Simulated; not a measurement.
# The substitutional impurity Ca_Ce in Cs2CeCl6 (P-3m1) at charge 0

Aim: the structure, spin and electronic states of Ca_Ce in Cs2CeCl6 (P-3m1) with charge 0. The model is a cell of 54 host atoms with 1 Ce taken out and 1 Ca put in.

Main program and level: unnamed code; plane-wave PAW DFT, PBEsol+U (5 eV) and PBE0; relaxation and single points of a defect supercell.

Report form: the programs' logs are mostly left out.

In doubt: the hybrid run may have settled on a false gap or state (step 4), so the values of those runs are not to be relied on.

### Step 1. The starting structure

The cell holds 54 atoms: 12 Cs, 5 Ce, 36 Cl and 1 Ca. Its edges and angles: a = 12.867 Å, b = 12.867 Å, c = 12.031 Å, α = 90.0°, β = 90.0°, γ = 120.0°. It derives from Cs2CeCl6 (space group P-3m1). Nearest the centre at fractional (0.333, 0.667, 0.500): Ca35 at 0.00 Å, Cl14 at 2.61 Å, Cl46 at 2.61 Å, Cl16 at 2.61 Å, Cl53 at 2.61 Å, Cl11 at 2.61 Å, Cl50 at 2.61 Å, Cs28 at 4.57 Å.

As a file:

```xyz
54
Lattice="11.1430 6.4334 0.0000 -11.1430 6.4334 0.0000 0.0000 0.0000 12.0314" Properties=species:S:1:pos:R:3 pbc="T T T"
Cs   -7.4286    4.2889    1.5885
Cs    0.0000    4.2889    1.5885
Cs    7.4286    4.2889    1.5885
Cs   -3.7143    2.1445    4.4272
Cs    3.7143    2.1445    4.4272
Cs    0.0000    8.5778    4.4272
Ce    0.0000    0.0000    0.0000
Ce   -3.7143    6.4334    0.0000
Ce    3.7143    6.4334    0.0000
Cl    0.0000    2.1776    4.5753
Cl   -3.7143    8.6110    4.5753
Cl    3.7143    8.6110    4.5753
Cl   -9.2571    5.3446    4.5753
Cl   -1.8284    5.3446    4.5753
Cl    5.6002    5.3446    4.5753
Cl   -5.6002    5.3446    4.5753
Cl    1.8284    5.3446    4.5753
Cl    9.2571    5.3446    4.5753
Cl   -3.7143    4.2558    1.4404
Cl    3.7143    4.2558    1.4404
Cl    0.0000   10.6892    1.4404
Cl   -1.8859    1.0888    1.4404
Cl   -5.6002    7.5222    1.4404
Cl    1.8284    7.5222    1.4404
Cl    1.8859    1.0888    1.4404
Cl   -1.8284    7.5222    1.4404
Cl    5.6002    7.5222    1.4404
Cs   -7.4286    4.2889    7.6042
Cs    0.0000    4.2889    7.6042
Cs    7.4286    4.2889    7.6042
Cs   -3.7143    2.1445   10.4429
Cs    3.7143    2.1445   10.4429
Cs    0.0000    8.5778   10.4429
Ce    0.0000    0.0000    6.0157
Ca   -3.7143    6.4334    6.0157
Ce    3.7143    6.4334    6.0157
Cl    0.0000    2.1776   10.5910
Cl   -3.7143    8.6110   10.5910
Cl    3.7143    8.6110   10.5910
Cl   -9.2571    5.3446   10.5910
Cl   -1.8284    5.3446   10.5910
Cl    5.6002    5.3446   10.5910
Cl   -5.6002    5.3446   10.5910
Cl    1.8284    5.3446   10.5910
Cl    9.2571    5.3446   10.5910
Cl   -3.7143    4.2558    7.4561
Cl    3.7143    4.2558    7.4561
Cl    0.0000   10.6892    7.4561
Cl   -1.8859    1.0888    7.4561
Cl   -5.6002    7.5222    7.4561
Cl    1.8284    7.5222    7.4561
Cl    1.8859    1.0888    7.4561
Cl   -1.8284    7.5222    7.4561
Cl    5.6002    7.5222    7.4561
```

The host's dielectric constants go in as inputs: (3.27, 3.27, 3.08) for the electrons alone, (9.02, 9.02, 7.33) with the ions, from a response run on this crystal (DFPT, PBEsol+U) at that run's own cell.

The cell's shortest repeat is 12.0 Å.

### Step 2. Relaxation, PBEsol+U (5 eV)

Each atom starts 0.05 Å or so off its site in a random direction: a symmetric start keeps its symmetry, and would miss off-centre moves and Jahn–Teller distortions. Forces are taken at the zone centre alone.

A first try with fixed occupations did not converge (100 cycles in all, 38 s). This run has a Fermi–Dirac width of 0.01 eV.

File q0.relax_smeared/input.yaml:

```yaml
crystal:
  lattice:
    - [11.14295286, 6.43338689, 0.0]
    - [-11.1429529, 6.4333868, 0.0]
    - [0.0, 0.0, 6.01569771]
  atoms:
    - { symbol: Cs, position: [0.0, 0.666667, 0.264066] }
    - { symbol: Cs, position: [0.333333, 0.333333, 0.264066] }
    - { symbol: Cs, position: [0.666667, 0.0, 0.264066] }
    - { symbol: Cs, position: [0.0, 0.333333, 0.735934] }
    - { symbol: Cs, position: [0.333333, 0.0, 0.735934] }
    - { symbol: Cs, position: [0.666667, 0.666667, 0.735934] }
    - { symbol: Ce, position: [0.0, 0.0, 0.0] }
    - { symbol: Ce, position: [0.333333, 0.666667, 0.0] }
[... 15 atom lines left out ...]
    - { symbol: Cl, position: [0.666667, 0.502577, 0.239438] }
    - { symbol: Cl, position: [0.169244, 0.0, 0.239438] }
    - { symbol: Cl, position: [0.502577, 0.666667, 0.239438] }
    - { symbol: Cl, position: [0.83591, 0.333333, 0.239438] }
  supercell: [1, 1, 2]
  defects: [{ substitution: { at: 34, symbol: Ca } }]
basis:
  ecutwfc: 420
  xc_grid: 2
hamiltonian:
  xc: pbesol
  hubbard:
    sites: [{ species: Ce, l: f, u_eff: 5.0 }]
    projectors: ortho-atomic
  pseudopotentials: { kind: paw, paw: { folder: soft_1 }, xc_functional: pbe }
kpoints:
  mp_grid: { grid: [1, 1, 1] }
scf:
  occupations: { method: fermi_dirac, width: 0.01 }
  max_iter: 100
output:
  forces: true
  charged_corrections:
    epsilon: [3.27, 3.27, 3.08]
    static_epsilon: [9.02, 9.02, 7.33]
    defect_position: [0.333333, 0.666667, 0.5]
relax:
  f_tol: 0.02
  max_steps: 60
  random_displacement: { amplitude: 0.05, seed: 8715 }
checkpoint:
  write: "../q0.relax_smeared.run"
  compress: false
  write_wavefunctions: true
  write_every: 100000
```

Run with:

```
> dft run input.yaml --threads 8 --pin off --max-ram 17899MiB --backend cpu --events-out ev --progress --plain --runs-dir out
```

Wall time 69 s (8 threads of Arm Neoverse V2, shared host); peak memory 2 GiB.

Step by step:

```csv
step,energy less that of the first step (eV),largest force component (eV/Å)
1,0.0000,1.0260
2,-0.2918,0.1641
3,-0.3364,0.0151
4,-0.3364,0.0150
```

The atoms that moved most (Å, from the sites as typed, ahead of the random displacement, the mean shift of all atoms taken out):

```csv
atom,dx,dy,dz,length
Cl16,-0.071,-0.042,-0.008,0.083
Cs28,0.065,0.038,-0.030,0.081
Cl14,0.069,-0.033,-0.027,0.080
Cs30,0.008,-0.074,-0.030,0.080
Cs6,-0.061,-0.042,0.027,0.079
Cs4,0.010,0.072,0.027,0.078
Cs5,0.063,-0.034,0.029,0.077
Cs29,-0.056,0.038,-0.033,0.075
```

The largest force component ends at 0.0150 eV/Å, within the tolerance of 0.02 eV/Å. The energy fell by 0.34 eV, counted from the randomly displaced start.

Neighbours of Ca35 at the end:

```
atom  distance (Å)
Cl11         2.678
Cl16         2.679
Cl46         2.680
Cl14         2.680
Cl53         2.680
Cl50         2.680
 Cs4         4.489
 Cs6         4.492
Cs28         4.497
 Cs5         4.497
Cs29         4.499
Cs30         4.501
```

### Step 3. Levels and charges at this geometry

The energy is taken again at one point at (¼, ¼, ¼), on the same structure. This run also reports how far each state near the gap is spread.

The sampling is now one point at (¼, ¼, ¼).

File q0.semi/input.yaml:

```yaml
crystal:
  checkpoint: "../q0.relax_smeared.run"
  host: checkpoint
basis:
  ecutwfc: 420
  xc_grid: 2
hamiltonian:
  xc: pbesol
  hubbard:
    sites: [{ species: Ce, l: f, u_eff: 5.0 }]
    projectors: ortho-atomic
  pseudopotentials: { kind: paw, paw: { folder: soft_1 }, xc_functional: pbe }
kpoints:
  mp_grid: { grid: [1, 1, 1], shift: [0.25, 0.25, 0.25] }
scf:
  occupations: { method: fermi_dirac, width: 0.01 }
  max_iter: 100
output:
  forces: true
  charged_corrections:
    epsilon: [3.27, 3.27, 3.08]
    static_epsilon: [9.02, 9.02, 7.33]
    defect_position: [0.333333, 0.666667, 0.5]
  eigenvalues: true
  eigenstates: { localisation: true }
  populations: true
checkpoint:
  read: "../q0.relax_smeared.run"
  write: "../q0.semi.run"
  compress: false
  write_wavefunctions: false
  write_every: 100000
```

Elapsed: 50 s, on 8 threads; peak memory 2.9 GiB; 6.3 min of CPU time.

Under PBEsol+U (5 eV) at one point at (¼, ¼, ¼) the largest force component on this structure is 0.05 eV/Å.

States next to the filling edge at the first k-point, on the run's own zero (eigenstates.tsv). The participation number counts the atoms that a state is spread over, of 54; bands count from 0.

```csv
spin,band,energy (eV),occupation,participation,largest share on,share
both,210,2.180,2.00,16.1,Cl53,0.11
both,211,2.194,2.00,13.7,Cl16,0.12
both,212,2.196,2.00,9.4,Cl14,0.15
both,213,2.238,1.84,12.6,Cl50,0.12
both,214,2.260,1.13,9.7,Cl11,0.18
both,215,2.261,1.04,10.3,Cl50,0.15
both,216,4.227,0.00,2.1,Ce8,0.67
both,217,4.234,0.00,1.7,Ce8,0.75
both,218,4.236,0.00,3.5,Ce36,0.36
both,219,4.241,0.00,1.8,Ce8,0.74
both,220,4.251,0.00,2.7,Ce36,0.54
```

Löwdin populations of the atoms near the centre, and their excess over far atoms of the same element, which can also hold differences between inequivalent host sites (the log counts sites from 0):

```
atom  distance from the centre (Å)  electrons  excess
Ca35                          0.01      8.368       -
Cl50                          2.67      7.521   0.203
Cl53                          2.68      7.523   0.205
Cl11                          2.68      7.520   0.202
Cl46                          2.68      7.522   0.204
Cl16                          2.68      7.525   0.206
Cl14                          2.69      7.525   0.207
 Cs6                          4.49      8.226   0.005
```

### Step 4. Single point, PBE0

Exact exchange opens the gap and lessens the self-interaction that spreads bound carriers; this run is a single point, since a relaxation would cost many times more. This run also reports how far each state near the gap is spread.

The sampling is now the zone centre alone.

File q0.hyb/input.yaml:

```yaml
crystal:
  checkpoint: "../q0.relax_smeared.run"
  host: checkpoint
basis:
  ecutwfc: 420
  xc_grid: 2
hamiltonian:
  xc: pbe0
  pseudopotentials: { kind: paw, paw: { folder: soft_1 } }
kpoints:
  mp_grid: { grid: [1, 1, 1] }
scf:
  occupations: { method: fermi_dirac, width: 0.01 }
  max_iter: 100
output:
  forces: true
  charged_corrections:
    epsilon: [3.27, 3.27, 3.08]
    static_epsilon: [9.02, 9.02, 7.33]
    defect_position: [0.333333, 0.666667, 0.5]
  eigenvalues: true
  eigenstates: { localisation: true }
  populations: true
checkpoint:
  write: "../q0.hyb.run"
  compress: false
  write_wavefunctions: false
  write_every: 100000
```

Run time: 11 min. Hardware: 8 threads; peak memory 5.2 GiB.

Under PBE0 at the zone centre alone the largest force component on this structure is 0.14 eV/Å, so it isn't at rest in these settings.

Under PBE0 at the zone centre alone, the highest filled state is spread over 9 of 54 atoms, and the lowest empty one, 0.89 eV above it, is spread over 10 of 54 atoms.

### Step 5. What came out

```
charge                                                                 : 0
total moment                                                           : none, the run has no spin polarisation
energy over the lowest state of this charge, uncorrected               : 1.59 eV
energy gained in the first finished relaxation of this state as set up : 0.34 eV, from the randomly displaced start
largest displacement from the ideal sites (PBEsol+U (5 eV))            : 0.08 Å
neighbours of Ca35 (PBEsol+U (5 eV))                                   : Cl 2.68, Cl 2.68, Cl 2.68, Cl 2.68, Cl 2.68, Cl 2.68 Å
move of Ca35 off its site                                              : 0.01 Å
states at the filling edge (PBEsol+U (5 eV), one point at (¼, ¼, ¼))   : filled in part
highest filled state at the first k-point (PBE0, zone centre alone)    : spread over 9 of 54 atoms
lowest empty state at the first k-point (PBE0, zone centre alone)      : 0.89 eV above it, spread over 10 of 54 atoms
```

At charge 0 the cell relaxes by 0.34 eV from its start (a figure that depends in part on that start) in its first finished relaxation; after the last one (PBEsol+U (5 eV)) atoms stand up to 0.08 Å from the ideal sites; at the first k-point (PBE0, zone centre alone) the highest filled state is spread over 9 of 54 atoms and the lowest empty one lies 0.89 eV above it. Another run of this charge, with another spin or start, lies 1.59 eV lower under PBE0 at the zone centre alone, so this is not the ground state. The energy fell by 0.336 eV from the randomly displaced start; against the sites as typed, Cl16 ends farthest off, by 0.08 Å, once the mean shift is taken out. Under PBEsol+U (5 eV) at one point at (¼, ¼, ¼), some levels at the filling edge are filled in part, under a smearing of 0.01 eV. Fixed occupations did not converge here, and a width of 0.01 eV did. Keep in mind (PBEsol+U (5 eV) results): one k-point off the zone centre stands for the whole zone; gap and trapping depend on the U chosen (Ce f 5.0 eV); spin–orbit coupling, which can matter with heavy atoms, is left out.

[Logs are printed without paths, hosts, clocks, repeated set-up lines and the standing remarks that a program may print on its own settings, such as how far it seeks lower states.]

[Hosts, paths, dates, database ids (printed as entryN), source tags and the programs' standing remarks are cut or masked in the printed files.]

[A defect's name tells the site on which it was built; relaxed atoms can leave that site.]

[For some hosts the program warned that the k-mesh of the response run may be too coarse for force constants and the static dielectric constant; such warnings are not shown here.]
